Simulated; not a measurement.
## Dielectric function and optical constants of Cs2SnI6

What colour and refractive index does Cs2SnI6 have at this level of theory?

Method: DFT, PBE, plane-wave PAW, default files, scalar-relativistic, independent-particle optical response without local fields.

**What experiment says.**

For Cs2SnI6, cubic vacancy-ordered perovskite (precipitated from aqueous HI), “Changes in charge density vs changes in formal oxidation states: The case of Sn halide perovskites and their ordered vacancy analogues” (2017, arxiv:1705.01565) gives, by optical absorption: band gap (optical absorption gap, lower end of the halide series) 1.3 eV [optical absorption gap quoted as the end of a range over the halide series].

### 1. Set-up

The structure is cubic, space group Fm-3m (No. 225). The conventional cell has a = 11.628 Å, b = 11.628 Å, c = 11.628 Å, α = 90.00°, β = 90.00°, γ = 90.00°. Cs has 12 I at 4.11 Å nearest. Nearest to I lie 1 Sn at 2.85 Å and 4 Cs at 4.11 Å. Nearest to Sn lie 6 I at 2.85 Å. Farther neighbours and most contacts between anions are not listed.

### 2. Ground state and bands

The self-consistent density comes first; it also tells whether there is a gap, which decides the occupations and the need for a Drude term.

This step: DFT, PBE, plane-wave PAW, default files, scalar-relativistic, ground state.

input.yaml reads:

```yaml
crystal:
  lattice:
    - [0.0, 5.8138, 5.8138]
    - [5.8138, 0.0, 5.8138]
    - [5.8138, 5.8138, 0.0]
  atoms:
    - { symbol: Cs, position: [0.75, 0.75, 0.75] }
    - { symbol: Cs, position: [0.25, 0.25, 0.25] }
    - { symbol: I, position: [0.75464, 0.75464, 0.24536] }
    - { symbol: I, position: [0.24536, 0.24536, 0.75464] }
    - { symbol: I, position: [0.75464, 0.24536, 0.75464] }
    - { symbol: I, position: [0.24536, 0.75464, 0.75464] }
    - { symbol: I, position: [0.24536, 0.75464, 0.24536] }
    - { symbol: I, position: [0.75464, 0.24536, 0.24536] }
    - { symbol: Sn, position: [0.0, 0.0, 0.0] }
kpoints:
  mp_grid: { grid: [4, 4, 4] }
  band_path:
    path:
      - [[0.0, 0.0, 0.0], [0.5, 0.0, 0.5], [0.5, 0.25, 0.75], [0.375, 0.375, 0.75], [0.0, 0.0, 0.0], [0.5, 0.5, 0.5], [0.625, 0.25, 0.625], [0.5, 0.25, 0.75], [0.5, 0.5, 0.5], [0.375, 0.375, 0.75]]
      - [[0.625, 0.25, 0.625], [0.5, 0.0, 0.5]]
    npoints: 6
scf:
  occupations: { method: fermi_dirac, width: 0.05 }
  n_extra_bands: 13
hamiltonian:
  xc: pbe
  pseudopotentials: { kind: paw }
output:
  forces: true
  stress: true
  populations: true
  write_bands: true
```

The run is started by

```bash
dft run input.yaml --threads 4 --pin off --max-ram 8192MiB --backend cpu --events-out ev --progress --plain --runs-dir out
```

Numbers of over 12 decimals in the logs are rounded to 6 here.

The program printed:

```text
scf.n_extra_bands = 13 over 67 filled bands (N_el = 134.0): the run solves 80 bands
Engine: dft, aarch64-unknown-linux-gnu
Pseudopotentials: kind: paw
Pseudopotential: Cs, paw, valence charge 9, recommended cutoff 420 eV (normal), Cs.paw
Pseudopotential: I, paw, valence charge 17, recommended cutoff 420 eV (normal), I.paw
Pseudopotential: Sn, paw, valence charge 14, recommended cutoff 420 eV (normal), Sn.paw
Functional definition: PBE
  parameter kappa = 0.804
  parameter beta = 0.066725
  exchange = pbe_x(kappa = kappa, mu = beta*pi^2/3)
  correlation = pbe_c(beta = beta)
Crystal: 9 atoms, lattice volume = 393.016 Å³
Basis set: ecut = 420 eV, 7727 PW (Γ), exchange–correlation on 120×120×120 points (8 copies of the dense FFT grid, shifted against one another)
Bands: 80, of which v1, the nominal top of the filled ones, is band 67 counted from 1 (66 counted from 0)
Symmetry: 48 space group operations
Space group: Fm-3m (ITA 225), of the structure as read, at distance tolerance 7.3e-5 Å
k-points: 8 of 64
Non-local potential: Cs, projectors of the file, l = 0: 3, l = 1: 2, l = 2: 2, l = 3: 2
Non-local potential: I, projectors of the file, l = 0: 2, l = 1: 2, l = 2: 2, l = 3: 2
Non-local potential: Sn, projectors of the file, l = 0: 2, l = 1: 2, l = 2: 2, l = 3: 2
PAW form: soft (Blöchl's): semilocal exchange-correlation on the pseudo side does not see the compensation charge
PAW one-centre angular grid: Cs, 194 points (default); XC on 64 Gauss nodes
PAW one-centre angular grid: I, 590 points (default); XC on 64 Gauss nodes
PAW one-centre angular grid: Sn, 590 points (default); XC on 64 Gauss nodes
Initial density: superposition of atomic densities (neutral atoms: chi_scale 0, normalization atom), corrected by the library's trained network
Initial wavefunctions: pseudopotential atomic-orbital guess
Functional: x = pbe(κ = 0.804, μ = 0.219515), c = pbe(β = 0.066725)
SCF iter   1: F=—  HF=-62451.365425 eV  |F-HF|=—  |Δ(HF+E_count)|=         —  Δρ=7.42e-4  dr2=2.15e-3  ethr=1.77e-3  ⟨swp⟩=8.0  Hψ=2808  notcnv=0  defer=19
preconditioner: auto → Resta (q_TF=auto, 2.280 Å⁻¹)  ε∞=3.1  [insulator: Δε(μ)=0.173 eV  Ē_g=9.984 eV  σ=0.050 eV  W_gap=0.53  n_scr=64 (ndim 8)  ℏωp=14.5 eV  f_vac=0.063  D(μ)=0.42/eV (n_scr^D=0)  ε∞_Penn≈3.1]
SCF iter   2: F=—  HF=-62451.365735 eV  |F-HF|=—  |Δ(HF+E_count)|=   3.10e-4  Δρ=4.58e-4  dr2=9.97e-4  ethr=1.60e-6  ⟨swp⟩=3.0  Hψ=1585  notcnv=0  defer=34
SCF iter   3: F=—  HF=-62451.365856 eV  |F-HF|=—  |Δ(HF+E_count)|=   1.21e-4  Δρ=2.58e-4  dr2=2.50e-4  ethr=7.44e-7  ⟨swp⟩=3.0  Hψ=1218  notcnv=0  defer=34
SCF iter   4: F=—  HF=-62451.366164 eV  |F-HF|=—  |Δ(HF+E_count)|=   3.08e-4  Δρ=7.87e-5  dr2=2.43e-5  ethr=1.87e-7  ⟨swp⟩=2.0  Hψ=1140  notcnv=0  defer=34
SCF iter   5: F=—  HF=-62451.366134 eV  |F-HF|=—  |Δ(HF+E_count)|=   2.97e-5  Δρ=3.82e-5  dr2=1.09e-5  ethr=1.82e-8  ⟨swp⟩=2.0  Hψ=1063  notcnv=0  defer=34
SCF iter   6: F=—  HF=-62451.366136 eV  |F-HF|=—  |Δ(HF+E_count)|=   1.25e-6  Δρ=8.87e-6  dr2=3.71e-7  ethr=8.14e-9  ⟨swp⟩=3.0  Hψ=1147  notcnv=0  defer=34
SCF iter   7: F=-62451.366136 eV  HF=-62451.366136 eV  |F-HF|=2.23e-8  |Δ(HF+E_count)|=   3.97e-7  Δρ=2.64e-6  dr2=4.45e-8  ethr=7.46e-11  ⟨swp⟩=16.4  Hψ=3852  notcnv=0
SCF 1 converged in 7 iterations: F = -62451.366136 eV  dr2 = 4.45e-8
  greatest PAW one-centre occupation: 0.999 electrons in one spin orbital (limit 2), on the I atom at site 3 (counted from 0), in its partial waves of l = 2
NSCF: frozen V_eff on 62 k-points
SCF converged after 7 iterations
Free energy (F): -62451.366136 eV
Harris-Foulkes:  -62451.366136 eV  (|F-HF|=2.23e-8)
Internal energy: -62451.361460 eV  (E = F + TS)
E sigma→0 (E₀):  -62451.363798 eV
Entropy (-TS):   -0.004676 eV (-0.520 meV/atom)
Fermi energy:    4.827202 eV
--- Per-component energies (eV) ---
  E_band       = -2582.256961
  E_kinetic    = 1606.369036
  E_local      = -15390.012700  (includes V_loc(G=0)·N_el)
  E_nonlocal   = -515.560678
  E_hartree    = 7869.784286
  E_xc         = -1498.923124
  E_vxc        = -1119.968751  (∫ρ·V_xc dr)
  E_paw        = -43171.612431  (= ΣΔE_a)
  E_vpaw       = -2902.658022  (= ΣTr[D̂ρ^β])
  E_aug_tail   = -0.000127  (compensation charges beyond the density's cutoff)
  E_ewald      = -11351.405722
  E_smearing   = -0.004676  (= −TS)
  E_closure    = -0.000000  (closes the sum)
  Σ components = -62451.366136   (vs F -62451.366136, Δ=0.00e0)
--- Forces (eV/Å), atoms counted from 1 ---
  atom   1  Cs     0.00000000     0.00000000    -0.00000000
  atom   2  Cs     0.00000000    -0.00000000     0.00000000
  atom   3  I      0.00000000     0.00000000    -0.29124250
  atom   4  I      0.00000000    -0.00000000     0.29124250
  atom   5  I     -0.00000000    -0.29124250    -0.00000000
  atom   6  I     -0.29124250     0.00000000    -0.00000000
  atom   7  I      0.00000000     0.29124250     0.00000000
  atom   8  I      0.29124250    -0.00000000    -0.00000000
  atom   9  Sn    -0.00000000     0.00000000     0.00000000
  max |Σ_I F_I| component: 1.11e-16 eV/Å
--- Stress (GPa, compression-positive) ---
        1.577482      -0.000000      -0.000000
        0.000000       1.577482       0.000000
       -0.000000      -0.000000       1.577482
  P = ⅓ Tr σ = 1.5775 GPa (15.775 kbar)
--- Band table (eV; the first three rows and the last of 8) ---
  k-point 0: bands = [... 63 lower, 4.1980, 4.6709, 4.6709, 4.6709, 4.8336, 8.7210, 8.7210, 8.7210, ... 9 higher]
  k-point 1: bands = [... 63 lower, 4.2204, 4.4854, 4.4854, 4.5307, 5.3825, 8.4887, 9.2710, 9.2710, ... 9 higher]
  k-point 2: bands = [... 63 lower, 4.2064, 4.2918, 4.3847, 4.3847, 5.8127, 8.1751, 9.8330, 9.8330, ... 9 higher]
  k-point 7: bands = [... 63 lower, 3.9229, 4.0514, 4.2822, 4.2822, 6.1611, 9.2023, 9.3994, 9.3994, ... 9 higher]
--- Löwdin populations: 9 sites ---
  site symbol       q [e]
     0     Cs      8.2908
     1     Cs      8.2908
     2      I     17.2713
     3      I     17.2713
     4      I     17.2713
     5      I     17.2713
     6      I     17.2713
     7      I     17.2713
     8     Sn     13.4567
  spilling = 0.002494 (of n_electrons = 134.000000)
```

Wall time 21 s (4 threads of Arm Neoverse V1, shared host); peak memory 1.6 GiB; 81 s of CPU time.

This step gave:

```
free energy                  : -62451.3661 eV
Fermi energy                 : 4.827 eV
gap by band count            : 0.1627 eV
electrons                    : 134
symmetry operations          : 48
pressure                     : 1.577 GPa
volume                       : 393.0 Å³
gap on the path              : 0.1627 eV
least direct gap on the path : 0.1627 eV
```

There is a gap, 0.16 eV on the path, so no carriers' term is needed. The cell is left with a pressure of 1.6 GPa and forces up to 0.29 eV/Å, as it stands unrelaxed at this level.

The electronic bands at the labelled points (eV, zero at the Fermi level; v1 is the highest filled band, c1 the lowest empty one):

| point | v4 | v3 | v2 | v1 | c1 | c2 | c3 | c4 |
| --- | --- | --- | --- | --- | --- | --- | --- | --- |
| Γ | -0.63 | -0.16 | -0.16 | -0.16 | 0.01 | 3.89 | 3.89 | 3.89 |
| halfway | -0.76 | -0.57 | -0.57 | -0.17 | 0.74 | 4.20 | 4.20 | 4.33 |
| X | -0.87 | -0.87 | -0.79 | -0.18 | 1.33 | 4.41 | 4.41 | 4.58 |
| halfway | -0.89 | -0.89 | -0.78 | -0.28 | 1.33 | 4.39 | 4.47 | 4.60 |
| W | -0.90 | -0.78 | -0.55 | -0.55 | 1.33 | 4.38 | 4.57 | 4.57 |
| halfway | -0.88 | -0.77 | -0.71 | -0.40 | 1.32 | 4.23 | 4.60 | 4.68 |
| K | -0.86 | -0.83 | -0.76 | -0.33 | 1.30 | 4.13 | 4.60 | 4.76 |
| halfway | -0.59 | -0.48 | -0.42 | -0.34 | 0.74 | 3.83 | 4.26 | 4.76 |
| Γ | -0.63 | -0.16 | -0.16 | -0.16 | 0.01 | 3.89 | 3.89 | 3.89 |
| halfway | -0.61 | -0.34 | -0.34 | -0.30 | 0.56 | 3.66 | 4.44 | 4.44 |
| L | -0.62 | -0.54 | -0.44 | -0.44 | 0.99 | 3.35 | 5.01 | 5.01 |
| halfway | -0.71 | -0.67 | -0.60 | -0.42 | 1.13 | 3.66 | 4.82 | 4.96 |
| U | -0.86 | -0.83 | -0.76 | -0.33 | 1.30 | 4.13 | 4.60 | 4.76 |
| halfway | -0.88 | -0.77 | -0.71 | -0.40 | 1.32 | 4.23 | 4.60 | 4.68 |
| W | -0.90 | -0.78 | -0.55 | -0.55 | 1.33 | 4.38 | 4.57 | 4.57 |
| halfway | -0.76 | -0.75 | -0.52 | -0.48 | 1.17 | 3.76 | 4.78 | 4.92 |
| L | -0.62 | -0.54 | -0.44 | -0.44 | 0.99 | 3.35 | 5.01 | 5.01 |
| halfway | -0.71 | -0.67 | -0.60 | -0.42 | 1.13 | 3.66 | 4.82 | 4.96 |
| K | -0.86 | -0.83 | -0.76 | -0.33 | 1.30 | 4.13 | 4.60 | 4.76 |
| jump to U | -0.86 | -0.83 | -0.76 | -0.33 | 1.30 | 4.13 | 4.60 | 4.76 |
| halfway | -0.92 | -0.86 | -0.78 | -0.23 | 1.33 | 4.33 | 4.51 | 4.59 |
| X | -0.87 | -0.87 | -0.79 | -0.18 | 1.33 | 4.41 | 4.41 | 4.58 |

### 3. Spectrum

The spectrum is a sum over vertical transitions between filled and empty bands at the fixed density, so many empty bands are needed.

This step: DFT, PBE, plane-wave PAW, default files, scalar-relativistic, independent-particle optical response without local fields.

input.yaml, the sections that differ from step 2:

```yaml
kpoints:
  mp_grid: { grid: [4, 4, 4] }
scf:
  occupations: { method: gaussian, width: 0.02 }
output:
  optics:
    e_range: [0, 14]
    de: 0.05
    sigma: 0.15
    nscf_kmesh: { grid: [4, 4, 4] }
    bands: { spectra_wanted_up_to: 14 }
# crystal, hamiltonian: as in step 2
```

The program printed:

```text
[...]
Crystal: 9 atoms, lattice volume = 393.016 Å³
Basis set: ecut = 420 eV, 7727 PW (Γ)
Bands: 81, of which v1, the nominal top of the filled ones, is band 67 counted from 1 (66 counted from 0)
Symmetry: 48 space group operations
[...]
k-points: 8 of 64
[...]
SCF iter   1: F=—  HF=-62451.363908 eV  |F-HF|=—  |Δ(HF+E_count)|=         —  Δρ=7.84e-4  dr2=2.71e-3  ethr=1.77e-3  ⟨swp⟩=8.1  Hψ=2944  notcnv=0  defer=17
[...]
SCF iter  10: F=-62451.364363 eV  HF=-62451.364363 eV  |F-HF|=1.46e-11  |Δ(HF+E_count)|=  4.51e-10  Δρ=6.44e-8  dr2=8.85e-12  ethr=1.00e-12  ⟨swp⟩=13.0  Hψ=3765  notcnv=0
SCF 1 converged in 10 iterations: F = -62451.364363 eV  dr2 = 8.85e-12
[...]
NSCF: frozen V_eff on 8 k-points
[...]
output.optics: what the bands over the 177 summed would add to eps1, eps2 and the energy-loss function is held between a lower and an upper bound (6 Lanczos steps). eps1, eps2 and their loss function (loss_summed_bands) are given on every row as the summed bands alone make them. Along an axis, on a row where the two bounds hold the loss function to about 1 % of the greater of itself and 0.5 % of |1/eps|, its cell (loss_completed) is given, with the completed eps1 and eps2 that it is formed of (a cell that is left empty reads nan in the table and null in the record). The two bounds hold it so along every axis on all 281 rows up to 14.000 eV. [rest of the remark cut]
SCF converged after 10 iterations
Free energy (F): -62451.364363 eV
[...]
Internal energy: -62451.364363 eV  (E = F + TS)
E sigma→0 (E₀):  -62451.364363 eV
Fermi energy:    4.752973 eV
[...]
--- Band table (eV; the first three rows and the last of 8) ---
  k-point 0: bands = [... 63 lower, 4.1986, 4.6725, 4.6725, 4.6725, 4.8307, 8.7183, 8.7183, 8.7183, ... 10 higher]
  k-point 1: bands = [... 63 lower, 4.2210, 4.4867, 4.4867, 4.5322, 5.3799, 8.4857, 9.2681, 9.2681, ... 10 higher]
  k-point 2: bands = [... 63 lower, 4.2073, 4.2933, 4.3853, 4.3853, 5.8100, 8.1719, 9.8296, 9.8296, ... 10 higher]
  k-point 7: bands = [... 63 lower, 3.9235, 4.0511, 4.2837, 4.2837, 6.1584, 9.1991, 9.3962, 9.3962, ... 10 higher]
```

Wall time 2.3 min (4 threads); peak memory 2.2 GiB; 8.3 min of CPU time.

Numbers from this step:

```
electronic dielectric constant ε∞, mean over x, y and z (by symmetry where fewer were run)                                                          : 5.826
absorption onset, first axis (α over 10⁴ cm⁻¹, or the direct gap if that lies higher)                                                               : 0.6682 eV
main peak of Im epsilon, first axis                                                                                                                 : 6.259 eV
photocurrent from vertical transitions in a film 500 nm thick on a perfect mirror (two passes), AM1.5G, no front reflection, all carriers collected : 59.59 mA/cm²
least direct gap on the mesh                                                                                                                        : 0.1582 eV
bands summed                                                                                                                                        : 177
spectra valid up to                                                                                                                                 : 19.80 eV
program's estimate of the k-sum error in Im epsilon                                                                                                 : 0.15 %
electrons in the f-sum                                                                                                                              : 76.29
```

The Im ε, any direction has structure finer than the step of the table below, so its rows give means over 0.5 eV, whole bins alone (the curve runs from 0 to 14 eV). Peaks (eV: height): 1.55: 1.88, 4.15: 5.53, 6.25: 8.16, 8.50: 4.75, 13.15: 2.56.

Im ε, any direction against photon energy; means over each step:

| photon energy (eV) | Im ε, any direction |
| --- | --- |
| 0.5 | 0.296 |
| 1.0 | 1.53 |
| 1.5 | 1.74 |
| 2.0 | 1.07 |
| 2.5 | 0.460 |
| 3.0 | 0.282 |
| 3.5 | 0.439 |
| 4.0 | 4.17 |
| 4.5 | 4.54 |
| 5.0 | 4.68 |
| 5.5 | 5.24 |
| 6.0 | 6.90 |
| 6.5 | 6.83 |
| 7.0 | 4.53 |
| 7.5 | 3.86 |
| 8.0 | 3.47 |
| 8.5 | 4.45 |
| 9.0 | 3.74 |
| 9.5 | 2.61 |
| 10.0 | 2.10 |
| 10.5 | 1.66 |
| 11.0 | 1.26 |
| 11.5 | 1.26 |
| 12.0 | 1.37 |
| 12.5 | 1.77 |
| 13.0 | 2.32 |
| 13.5 | 2.07 |

The Re ε, any direction by photon energy:

| photon energy (eV) | Re ε, any direction |
| --- | --- |
| 0.0 | 5.83 |
| 0.5 | 6.34 |
| 1.0 | 5.78 |
| 1.5 | 5.08 |
| 2.0 | 4.40 |
| 2.5 | 4.82 |
| 3.0 | 5.41 |
| 3.5 | 7.20 |
| 4.0 | 8.59 |
| 4.5 | 4.90 |
| 5.0 | 5.05 |
| 5.5 | 4.73 |
| 6.0 | 4.70 |
| 6.5 | -0.0636 |
| 7.0 | 0.810 |
| 7.5 | 0.217 |
| 8.0 | 0.982 |
| 8.5 | 0.609 |
| 9.0 | -0.918 |
| 9.5 | -0.686 |
| 10.0 | -0.760 |
| 10.5 | -0.429 |
| 11.0 | -0.0233 |
| 11.5 | 0.368 |
| 12.0 | 0.667 |
| 12.5 | 0.929 |
| 13.0 | 0.653 |
| 13.5 | -0.457 |
| 14.0 | 0.0424 |

(Continued in part 2 of 2.)

[Logs are printed without paths, hosts, clocks, repeated set-up lines and the standing remarks that a program may print on its own settings, such as how far it seeks lower states.]

[Hosts, paths, dates, database ids (printed as entryN), source tags and the programs' standing remarks are cut or masked in the printed files.]
